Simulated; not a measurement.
# One crystal, many levels of theory: SrZrS3 (Pnma)

Aim: the gap of SrZrS3 (Pnma) at several levels of theory on one structure, with the time that each takes.

Method: density functionals, hybrids and G0W0, plane waves, PAW.

### 1. Set-up

Symmetry: Pnma, No. 62, orthorhombic system. The conventional cell has a = 8.504 Å, b = 3.820 Å, c = 13.917 Å, α = 90.00°, β = 90.00°, γ = 90.00°. Nearest to Sr lie 9 S at 3.03 to 3.75 Å. Nearest to Zr lie 6 S at 2.45 to 2.62 Å. S has 2 Zr at 2.56 Å and 3 Sr at 3.11 to 3.35 Å nearest. Nearest to S lie 1 Zr at 2.45 Å and 4 Sr at 3.03 to 3.08 Å. Nearest to S lie 3 Zr at 2.58 to 2.62 Å and 2 Sr at 3.05 to 3.75 Å. Farther neighbours and most contacts between anions are not listed.

Geometry: measured lattice cell, ions relaxed with LDA; the structure entry is the Materials Project's. The runs that relaxed it are not among those shown. The default PAW set here is soft_2. Its files were made with PBE.

### 2. LDA on the 4×6×2 mesh

Levels along a band path, at the cheap level, show where the edges lie and whether the meshes to come will hold them.

This step: DFT, LDA, plane waves, PAW.

File input.yaml:

```yaml
crystal:
  lattice:
    - [8.504, 0.0, 0.0]
    - [0.0, 3.82, 0.0]
    - [0.0, 0.0, 13.917]
  atoms:
    - { symbol: Sr, position: [0.0639569383, 0.25, 0.1809669861] }
    - { symbol: Sr, position: [0.9360430617, 0.75, 0.8190330139] }
    - { symbol: Sr, position: [0.5639569383, 0.25, 0.3190330139] }
    - { symbol: Sr, position: [0.4360430617, 0.75, 0.6809669861] }
    - { symbol: Zr, position: [0.6733195468, 0.75, 0.0554089213] }
    - { symbol: Zr, position: [0.1733195468, 0.75, 0.4445910787] }
    - { symbol: Zr, position: [0.8266804532, 0.25, 0.5554089213] }
    - { symbol: Zr, position: [0.3266804532, 0.25, 0.9445910787] }
    - { symbol: S, position: [0.6626736242, 0.75, 0.4842720432] }
    - { symbol: S, position: [0.2073510717, 0.25, 0.7845789962] }
    - { symbol: S, position: [0.4866046753, 0.25, 0.1053468256] }
    - { symbol: S, position: [0.9866046753, 0.25, 0.3946531744] }
    - { symbol: S, position: [0.3373263758, 0.25, 0.5157279568] }
    - { symbol: S, position: [0.0133953247, 0.75, 0.6053468256] }
    - { symbol: S, position: [0.1626736242, 0.75, 0.0157279568] }
    - { symbol: S, position: [0.7073510717, 0.25, 0.7154210038] }
    - { symbol: S, position: [0.2926489283, 0.75, 0.2845789962] }
    - { symbol: S, position: [0.7926489283, 0.75, 0.2154210038] }
    - { symbol: S, position: [0.8373263758, 0.25, 0.9842720432] }
    - { symbol: S, position: [0.5133953247, 0.75, 0.8946531744] }
kpoints:
  mp_grid: { grid: [4, 6, 2] }
  band_path:
    path:
      - [[0.0, 0.0, 0.0], [0.5, 0.0, 0.0], [0.5, 0.5, 0.0], [0.0, 0.5, 0.0], [0.0, 0.0, 0.0], [0.0, 0.0, 0.5], [0.5, 0.0, 0.5], [0.5, 0.5, 0.5], [0.0, 0.5, 0.5], [0.0, 0.0, 0.5]]
      - [[0.5, 0.0, 0.0], [0.5, 0.0, 0.5]]
      - [[0.0, 0.5, 0.0], [0.0, 0.5, 0.5]]
      - [[0.5, 0.5, 0.0], [0.5, 0.5, 0.5]]
    npoints: 6
hamiltonian:
  xc: lda
scf:
  occupations: { method: fermi_dirac, width: 0.02 }
  n_extra_bands: 10
output:
  eigenvalues: true
```

Launch:

```
$ dft run input.yaml --threads 32 --pin off --max-ram 129024MiB --backend cuda --events-out ev --progress --plain --runs-dir out --devices 1 --max-vram 157GiB  # rebuilt from the run's record
```

Numbers of over 12 decimals in the logs are rounded to 6 here.

Log:

```text
scf.n_extra_bands = 10 over 80 filled bands (N_el = 160.0): the run solves 90 bands
GPUs: using 1 of 1 available (devices: 1).
Engine: dft, aarch64-unknown-linux-gnu
Pseudopotentials: kind: paw
Pseudopotential: Sr, paw, valence charge 10, recommended cutoff 420 eV (normal), Sr.paw
Pseudopotential: Zr, paw, valence charge 12, recommended cutoff 420 eV (normal), Zr.paw
Pseudopotential: S, paw, valence charge 6, recommended cutoff 420 eV (normal), S.paw
Functional definition: SPW92
  exchange = slater_x
  correlation = pw_c
device memory: the entry about to start is reckoned to put 9.0 GiB on a device that reports 182.5 GiB free (of which the cap on the GPU budget leaves the run 157.0 GiB)
GPU FFT provider: cuFFT
GPU libraries: cuBLAS 13.8.1, cuFFT 12.4.0, cuSOLVER 12.3.2
GPU matrix products: emulated (plane waves: as basis.precision tells), large ones in fixed point in workspaces of 1.00 GiB
Crystal: 20 atoms, lattice volume = 452.098 Å³
Basis set: ecut = 420 eV, 8843 PW (Γ)
Bands: 90, of which v1, the nominal top of the filled ones, is band 80 counted from 1 (79 counted from 0)
Symmetry: 8 space group operations
Space group: Pnma (ITA 62), of the structure as read, at distance tolerance 7.7e-5 Å
k-points: 24 of 48
Non-local potential: Sr, projectors of the file, l = 0: 3, l = 1: 2, l = 2: 2
Non-local potential: Zr, projectors of the file, l = 0: 3, l = 1: 2, l = 2: 2, l = 3: 2
Non-local potential: S, projectors of the file, l = 0: 2, l = 1: 2, l = 2: 2
PAW form: soft (Blöchl's): semilocal exchange-correlation on the pseudo side does not see the compensation charge
PAW frozen core: Sr, regenerated for the run's functional, and the local potential with it (the file was generated under x = pbe(κ = 0.804, μ = 0.219515), c = pbe(β = 0.066725))
PAW frozen core: Zr, regenerated for the run's functional, and the local potential with it (the file was generated under x = pbe(κ = 0.804, μ = 0.219515), c = pbe(β = 0.066725))
PAW frozen core: S, regenerated for the run's functional, and the local potential with it (the file was generated under x = pbe(κ = 0.804, μ = 0.219515), c = pbe(β = 0.066725))
PAW one-centre angular grid: Sr, 110 points (default); XC on 64 Gauss nodes
PAW one-centre angular grid: Zr, 590 points (default); XC on 64 Gauss nodes
PAW one-centre angular grid: S, 110 points (default); XC on 64 Gauss nodes
Initial density: superposition of atomic densities (neutral atoms: chi_scale 0, normalization atom), corrected by the library's trained network
Initial wavefunctions: pseudopotential atomic-orbital guess
GPU buffer pool allocated for 155520 grid points (all kernels)
GPU transforms: local potential and band sums: pruned to the plane-wave sphere, on 60×25×96
Functional: x = slater, c = lda
SCF iter   1: F=—  HF=-40559.200383 eV  |F-HF|=—  |Δ(HF+E_count)|=         —  Δρ=6.20e-3  dr2=2.01e-1  ethr=1.77e-3  ⟨swp⟩=9.1  Hψ=10933  notcnv=0
preconditioner: auto → Resta (q_TF=auto, 2.295 Å⁻¹)  ε∞=5.5  [insulator: Δε(μ)=0.291 eV  Ē_g=9.056 eV  σ=0.020 eV  W_gap=1.00  n_scr=102 (ndim 8)  ℏωp=19.1 eV  f_vac=0.000  D(μ)=0.00/eV (n_scr^D=0)  ε∞_Penn≈5.5]
SCF iter   2: F=—  HF=-40559.164792 eV  |F-HF|=—  |Δ(HF+E_count)|=   3.56e-2  Δρ=2.96e-3  dr2=3.62e-2  ethr=1.25e-4  ⟨swp⟩=2.8  Hψ=3704  notcnv=0  defer=48
SCF iter   3: F=—  HF=-40559.156126 eV  |F-HF|=—  |Δ(HF+E_count)|=   8.67e-3  Δρ=1.20e-3  dr2=7.11e-3  ethr=2.26e-5  ⟨swp⟩=2.4  Hψ=2984  notcnv=0  defer=48
SCF iter   4: F=—  HF=-40559.153916 eV  |F-HF|=—  |Δ(HF+E_count)|=   2.21e-3  Δρ=1.87e-4  dr2=1.80e-4  ethr=4.45e-6  ⟨swp⟩=2.0  Hψ=2964  notcnv=0  defer=48
SCF iter   5: F=—  HF=-40559.154993 eV  |F-HF|=—  |Δ(HF+E_count)|=   1.08e-3  Δρ=4.95e-5  dr2=1.64e-5  ethr=1.12e-7  ⟨swp⟩=2.0  Hψ=4032  notcnv=0  defer=48
SCF iter   6: F=—  HF=-40559.154439 eV  |F-HF|=—  |Δ(HF+E_count)|=   5.54e-4  Δρ=1.44e-5  dr2=1.70e-6  ethr=1.02e-8  ⟨swp⟩=2.0  Hψ=3290  notcnv=0  defer=48
SCF iter   7: F=—  HF=-40559.154439 eV  |F-HF|=—  |Δ(HF+E_count)|=   2.34e-7  Δρ=4.10e-6  dr2=1.37e-7  ethr=1.06e-9  ⟨swp⟩=2.0  Hψ=3200  notcnv=0  defer=48
SCF iter   8: F=-40559.154439 eV  HF=-40559.154439 eV  |F-HF|=2.19e-9  |Δ(HF+E_count)|=   1.18e-8  Δρ=1.30e-6  dr2=8.50e-9  ethr=6.25e-11  ⟨swp⟩=8.7  Hψ=7030  notcnv=0
SCF 1 converged in 8 iterations: F = -40559.154439 eV  dr2 = 8.50e-9
[...]
concurrent solve slots: 26 of 32 are kept, ahead of what memory takes: no pass of the eigensolver takes more rounds on 26
device memory: the entry about to start is reckoned to put 17.0 GiB on a device that reports 182.5 GiB free (of which the cap on the GPU budget leaves the run 157.0 GiB)
NSCF: frozen V_eff on 76 k-points
SCF converged after 8 iterations
Free energy (F): -40559.154439 eV
Harris-Foulkes:  -40559.154439 eV  (|F-HF|=2.19e-9)
Internal energy: -40559.154437 eV  (E = F + TS)
E sigma→0 (E₀):  -40559.154438 eV
Entropy (-TS):   -0.000001 eV (-0.000 meV/atom)
Fermi energy:    8.116412 eV
--- Per-component energies (eV) ---
  E_band       = -910.736826
  E_kinetic    = 3606.656740
  E_local      = -7336.175419  (includes V_loc(G=0)·N_el)
  E_nonlocal   = 1503.102213
  E_hartree    = 2179.918397
  E_xc         = -2492.554472
  E_vxc        = -2474.359956  (∫ρ·V_xc dr)
  E_paw        = -28607.798163  (= ΣΔE_a)
  E_vpaw       = -569.798165  (= ΣTr[D̂ρ^β])
  E_aug_tail   = 0.000101  (compensation charges beyond the density's cutoff)
  E_ewald      = -9416.800351
  E_core_change = 4.496516  (= ΣΔE_core)
  E_smearing   = -0.000001  (= −TS)
  E_closure    = -0.000000  (closes the sum)
  Σ components = -40559.154439   (vs F -40559.154439, Δ=0.00e0)
--- Band table (eV; the first three rows and the last of 24) ---
[... rows of the band table ...]
```

Wall time 3.3 s (1 × NVIDIA GB200 with 32 threads of Arm Neoverse V2, shared host); peak memory 1.2 GiB; 8.8 s of CPU time.

This step gave:

- filled bands: 80
- gap: 0.3790 eV
- valence top at: Γ
- conduction bottom at: Γ
- least direct gap: 0.3790 eV

The gap is direct, at Γ.

### 3. LDA+SOC on the 4×6×2 mesh

The many-body steps leave out spin-orbit coupling, so its effect is taken from a two-component run, with twice the bands.

This step: DFT, LDA with spin-orbit coupling, plane waves, PAW.

input.yaml, as its differences from that of step 2:

```diff
@@ -30,7 +30,11 @@
     path:
-      - [[0.0, 0.0, 0.0], [0.5, 0.0, 0.0], [0.5, 0.5, 0.0], [0.0, 0.5, 0.0], [0.0, 0.0, 0.0], [0.0, 0.0, 0.5], [0.5, 0.0, 0.5], [0.5, 0.5, 0.5], [0.0, 0.5, 0.5], [0.0, 0.0, 0.5]]
-      - [[0.5, 0.0, 0.0], [0.5, 0.0, 0.5]]
-      - [[0.0, 0.5, 0.0], [0.0, 0.5, 0.5]]
-      - [[0.5, 0.5, 0.0], [0.5, 0.5, 0.5]]
-    npoints: 6
+      - [0.0, 0.0, 0.0]
+      - [0.5, 0.0, 0.0]
+      - [0.5, 0.5, 0.0]
+      - [0.0, 0.5, 0.0]
+      - [0.0, 0.0, 0.5]
+      - [0.5, 0.0, 0.5]
+      - [0.5, 0.5, 0.5]
+      - [0.0, 0.5, 0.5]
+    npoints: 1
 hamiltonian:
@@ -39,3 +43,6 @@
   occupations: { method: fermi_dirac, width: 0.02 }
-  n_extra_bands: 10
+  n_extra_bands: 20
+magnetization:
+  noncollinear: true
+  spin_orbit: true
 output:
```

Log:

```text
[...]
GPUs: using 1 of 1 available (devices: 1).
[...]
non-collinear run that drives no moment, with spin-orbit: no starting moment large enough to seed its density (crystal.atoms[].spin), no starting occupations that ask for one, no magnetisation constraint and no magnetic field, so the semilocal B_xc is pinned to zero
[...]
GPU FFT provider: cuFFT
GPU libraries: cuBLAS 13.8.1, cuFFT 12.4.0, cuSOLVER 12.3.2
[...]
Crystal: 20 atoms, lattice volume = 452.098 Å³
Basis set: ecut = 420 eV, 8843 PW (Γ)
Bands: 180, of which v1, the nominal top of the filled ones, is band 160 counted from 1 (159 counted from 0)
Symmetry: 8 space group operations + 8 with time reversal
[...]
k-points: 24 of 48
Projection manifold: j_resolved (fully-relativistic pseudo-atomic orbitals)
[...]
GPU buffer pool allocated for 155520 grid points (all kernels)
[...]
site 2: m = (+0.0000, +0.0000, +0.0000) μB, |m| = 0.0000 μB  (R = 1.25 Å)
  site 3: m = (+0.0000, +0.0000, +0.0000) μB, |m| = 0.0000 μB  (R = 1.25 Å)
  site 4: m = (+0.0000, +0.0000, +0.0000) μB, |m| = 0.0000 μB  (R = 1.01 Å)
  site 5: m = (+0.0000, +0.0000, +0.0000) μB, |m| = 0.0000 μB  (R = 1.01 Å)
  site 6: m = (+0.0000, +0.0000, +0.0000) μB, |m| = 0.0000 μB  (R = 1.01 Å)
  site 7: m = (+0.0000, +0.0000, +0.0000) μB, |m| = 0.0000 μB  (R = 1.01 Å)
[...]
site 16: m = (+0.0000, +0.0000, +0.0000) μB, |m| = 0.0000 μB  (R = 1.01 Å)
  site 17: m = (+0.0000, +0.0000, +0.0000) μB, |m| = 0.0000 μB  (R = 1.01 Å)
  site 18: m = (+0.0000, +0.0000, +0.0000) μB, |m| = 0.0000 μB  (R = 1.06 Å)
  site 19: m = (+0.0000, +0.0000, +0.0000) μB, |m| = 0.0000 μB  (R = 1.06 Å)
Free energy (F): -40564.876488 eV
[...]
Internal energy: -40564.876487 eV  (E = F + TS)
E sigma→0 (E₀):  -40564.876487 eV
Entropy (-TS):   -0.000001 eV (-0.000 meV/atom)
Fermi energy:    8.119104 eV
[...]
--- Band table (eV; the first three rows and the last of 24) ---
[... rows of the band table ...]
[key lines of the parts left out:]
SCF converged after 10 iterations
Magnetization: |M| = 0.0000 μB,  M = (+0.0000, +0.0000, +0.0000) μB
```

It took 3.2 s on 1 × NVIDIA GB200 with 32 threads; peak memory 2 GiB; 30 s of CPU time.

Numbers from this step:

| Property | Result |
| --- | --- |
| gap | 0.3754 eV |
| valence top at | Γ |
| conduction bottom at | Γ |
| least direct gap | 0.3754 eV |

The gap is that of LDA.

### 4. HSE06 on the 2×4×2 mesh

The screened hybrid is the usual rung above semilocal functionals: a quarter of exact exchange, cut off beyond a few ångström.

This step: DFT, HSE06, plane waves, PAW.

input.yaml, as its differences from that of step 3:

```diff
@@ -27,3 +27,3 @@
 kpoints:
-  mp_grid: { grid: [4, 6, 2] }
+  mp_grid: { grid: [2, 4, 2] }
   band_path:
@@ -40,9 +40,6 @@
 hamiltonian:
-  xc: lda
+  xc: hse06
 scf:
-  occupations: { method: fermi_dirac, width: 0.02 }
-  n_extra_bands: 20
-magnetization:
-  noncollinear: true
-  spin_orbit: true
+  occupations: { method: fixed }
+  n_extra_bands: 10
 output:
```

Log:

```text
[...]
GPUs: using 1 of 1 available (devices: 1).
[...]
davidson cushion auto → on  (no smearing: the cushion is to keep the highest requested band from converging to the state above it; pin scf.eigensolver.cushion to override)
[...]
GPU FFT provider: cuFFT
GPU libraries: cuBLAS 13.8.1, cuFFT 12.4.0, cuSOLVER 12.3.2
[...]
Crystal: 20 atoms, lattice volume = 452.098 Å³
Basis set: ecut = 420 eV, 8843 PW (Γ)
[...]
Stability not checked: this state was not tested for a lower state beside it, because the functional holds exact exchange (a hybrid, or Hartree-Fock), whose exchange loop this test does not read (fock_operator; see scf.lower_state_search)
Free energy (F): -41801.335341 eV
Frozen-core exchange: fock
[...]
Internal energy: -41801.335341 eV  (E = F + TS)
E sigma→0 (E₀):  -41801.335341 eV
Fermi energy:    7.642075 eV
[...]
--- Band table (eV; the first three rows and the last of 12) ---
[... rows of the band table ...]
```

The job ended after 14 s (1 × NVIDIA GB200 with 32 threads; peak memory 2.8 GiB).

This step gave:

```yaml
gap: 1.300 eV
valence_top_at: Γ
conduction_bottom_at: Γ
least_direct_gap: 1.300 eV
```

The gap stands +0.92 eV against LDA.

### 5. PBE0 on the 2×4×2 mesh

PBE0 keeps its quarter of exact exchange at all distances, which suits crystals with ε∞ near 4 best.

This step: DFT, PBE0, plane waves, PAW.

input.yaml, as its differences from that of step 4:

```diff
@@ -40,3 +40,3 @@
 hamiltonian:
-  xc: hse06
+  xc: pbe0
 scf:
```

Log:

```text
[...]
GPUs: using 1 of 1 available (devices: 1).
[...]
GPU FFT provider: cuFFT
GPU libraries: cuBLAS 13.8.1, cuFFT 12.4.0, cuSOLVER 12.3.2
[...]
Crystal: 20 atoms, lattice volume = 452.098 Å³
Basis set: ecut = 420 eV, 8843 PW (Γ)
Bands: 90, of which v1, the nominal top of the filled ones, is band 80 counted from 1 (79 counted from 0)
Symmetry: 8 space group operations
[...]
k-points: 12 of 16
[...]
SCF iter   6: F=-41801.818620 eV  HF=-41801.818620 eV  |F-HF|=4.00e-9  |Δ(HF+E_count)|=   4.09e-8  Δρ=1.13e-6  dr2=7.43e-8  ethr=4.25e-11  ⟨swp⟩=3.2  Hψ=2976  notcnv=0
SCF 3 converged in 6 iterations: F = -41801.818620 eV  dr2 = 7.43e-8
[...]
Free energy (F): -41801.818622 eV
Frozen-core exchange: fock
[...]
Internal energy: -41801.818622 eV  (E = F + TS)
E sigma→0 (E₀):  -41801.818622 eV
Fermi energy:    7.292534 eV
[...]
--- Band table (eV; the first three rows and the last of 12) ---
[... rows of the band table ...]
```

Elapsed: 13 s, on 1 × NVIDIA GB200 with 32 threads; peak memory 2.8 GiB; 2.9 min of CPU time.

This step gave:

| Quantity | Value |
| --- | --- |
| gap | 1.987 eV |
| valence top at | Γ |
| conduction bottom at | Γ |
| least direct gap | 1.987 eV |

The gap stands +1.61 eV against LDA.

### 6. G0W0@LDA, 2×4×2 mesh, 1349 empty bands, screening to 120 eV

Now the one-shot GW correction: screening in the RPA, then the self-energy of the levels asked for.

This step: G0W0 on LDA, plane waves, PAW.

input.yaml, as its differences from that of step 5:

```diff
@@ -28,19 +28,11 @@
   mp_grid: { grid: [2, 4, 2] }
-  band_path:
-    path:
-      - [0.0, 0.0, 0.0]
-      - [0.5, 0.0, 0.0]
-      - [0.5, 0.5, 0.0]
-      - [0.0, 0.5, 0.0]
-      - [0.0, 0.0, 0.5]
-      - [0.5, 0.0, 0.5]
-      - [0.5, 0.5, 0.5]
-      - [0.0, 0.5, 0.5]
-    npoints: 1
 hamiltonian:
-  xc: pbe0
+  xc: lda
 scf:
   occupations: { method: fixed }
-  n_extra_bands: 10
-output:
-  eigenvalues: true
+gw:
+  n_empty_bands: 1349
+  ecut_chi: 120.0
+  qp_bands: [v2, c2]
+  qp_kpoints: band_edges
+  screening: { model: contour_deformation }
```

Log:

```text
GPUs: using 1 of 1 available (devices: 1).
[...]
GPU FFT provider: cuFFT
GPU libraries: cuBLAS 13.8.1, cuFFT 12.4.0, cuSOLVER 12.3.2
[...]
Crystal: 20 atoms, lattice volume = 452.098 Å³
Basis set: ecut = 420 eV, 8843 PW (Γ)
Bands: 100, of which v1, the nominal top of the filled ones, is band 80 counted from 1 (79 counted from 0)
Symmetry: 8 space group operations
[...]
k-points: 12 of 16
[...]
1    82      8.4491    -9.0693    -4.2938   -13.9613  0.7568     9.0556     9.0474  root
[...]
8    79      7.2068   -17.8792     1.9072   -15.5653  0.7367     6.7961     6.8002  root
     8    80      7.2068   -17.8792     1.9072   -15.5653  0.7367     6.7961     6.8002  root
     8    81      9.3826   -10.0139    -4.6975   -15.3861  0.7456    10.0692    10.0573  root
     8    82      9.3826   -10.0139    -4.6975   -15.3861  0.7456    10.0692    10.0573  root
[key lines of the parts left out:]
SCF converged after 8 iterations
Free energy (F): -40559.086028 eV
Fermi energy:    7.930449 eV
```

Wall time 51 s (1 × NVIDIA GB200 with 32 threads); peak memory 7.6 GiB.

Numbers from this step:

| Item | Value |
| --- | --- |
| bands summed | 1429 |
| RPA ε∞ on this mesh (eigenvalues) | 7.158, 7.453, 10.56 |
| plane waves in the screening matrix | 1349 |
| G0W0 gap on the mesh | 1.332 eV |
| k of the valence top | 0, 0, 0 |
| k of the conduction bottom | 0, 0, 0 |
| starting gap on the mesh | 0.3730 eV |
| least direct G0W0 gap on the computed points | 1.332 eV |

The gap on the mesh goes from 0.37 eV to 1.33 eV, a correction of +0.96 eV. Between the two edge states, bare exchange in place of the xc potential would open the gap by 6.86 eV, and correlation takes back 5.90 eV.

[end of part 1 of 2]

[Paths, hosts, dates, memory and timing lines, banners, echoed tables and standing remarks are left out of the program output.]

[Logs are printed without paths, hosts, clocks, repeated set-up lines and the standing remarks that a program may print on its own settings, such as how far it seeks lower states.]

[Runs of the session that timed out or met a known fault of the program may be left out.]

[Cells called generated may have been cut or substituted from an entry of the Crystallography Open Database or the Materials Project.]

[Hosts, paths, dates, database ids (printed as entryN), source tags and the programs' standing remarks are cut or masked in the printed files.]
